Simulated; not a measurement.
# LaSi3Rh (I4mm): heat capacity C_V against temperature, fitted and tested on a withheld row

System: LaSi3Rh (I4mm), 1 La, 3 Si and 1 Rh in the cell. Cell as run: a = 5.743, b = 5.743, c = 5.743 Å, angles 136.7, 136.7, 62.9°, 5 atoms. From the study “Lattice dynamics of LaSi3Rh (I4mm)”.

Method: DFT PBEsol, scalar-relativistic, plane waves, PAW; PAW set soft_1. Settings shared by all rows: cutoff 420 eV, 12×12×12 k-mesh, 4×4×4 q-mesh, Methfessel-Paxton occupations, smearing width 0.2 eV, PAW set soft 1. The program's warnings: phonon interpolation lacks quadrupole term. Spin-orbit coupling is left out, which can matter for the heavy elements here. These are harmonic frequencies at zero temperature: anharmonic shifts, linewidths and thermal expansion are left out.

Harmonic thermodynamic functions per atom, from the density of states. Interpolated from a 4×4×4 q mesh.

The table, with one value held back:

| temperature (K) | heat capacity C_V (J/mol-atom/K) |
| --- | --- |
| 0 | 0.00 |
| 50 | 4.85 |
| 100 | 12.45 |
| 200 | 19.91 |
| 300 | 22.42 |
| 400 | 23.46 |
| 500 | 23.97 |
| 600 | 24.26 |
| 700 | ? |
| 800 | 24.56 |
| 900 | 24.64 |
| 1000 | 24.69 |

**Question.** Choose a law, fit it, and give the withheld heat capacity C_V (temperature = 700 K).

**Law.** At high temperature the harmonic heat capacity approaches 3R as C_V = 3R (1 − Θ²/20T² + b/T⁴), a parabola in 1/T², with Θ the second-moment Debye temperature. Only rows above 0.85 × 3R are used. In symbols, C_V = c0 + c1 w + c2 w², w = 10⁴/T², with heat capacity C_V in J/mol-atom/K.

**Fit.** Least squares on 7 rows gives c0 = 24.9438, c1 = -25.1535 and c2 = 21.9833.

| temperature (K) | w | computed | fit | computed − fit |
| --- | --- | --- | --- | --- |
| 300 | 0.11111 | 22.42 | 22.420 | 0.000 |
| 400 | 0.0625 | 23.46 | 23.458 | 0.002 |
| 500 | 0.04 | 23.97 | 23.973 | -0.003 |
| 600 | 0.027778 | 24.26 | 24.262 | -0.002 |
| 800 | 0.015625 | 24.56 | 24.556 | 0.004 |
| 900 | 0.012346 | 24.64 | 24.637 | 0.003 |
| 1000 | 0.01 | 24.69 | 24.694 | -0.004 |

The intercept, 24.94, stands against 3R = 24.94 J/(mol K). From the linear term, Θ = √(−20 × 10⁴ c1 / c0) = 449 K.

**Prediction.** At temperature = 700 K, w = 0.020408, so the law predicts 24.440 J/mol-atom/K. The computed value is 24.44 J/mol-atom/K, within one unit of its last digit of the prediction. The row lies between fitted rows, so this is an interpolation. The miss is of the size of the rounding of the printed values.

The run (DFPT phonons, PBEsol, LaSi3Rh, 5 atoms, k-mesh 12×12×12, cutoff 420 eV, q-mesh 4×4×4) took 31 s on 1 × NVIDIA GB200 (shared by up to 2 runs) with 16 threads of Arm Neoverse V2, shared host.

[Hosts, paths, dates, database ids (printed as entryN), source tags and the programs' standing remarks are cut or masked in the printed files.]
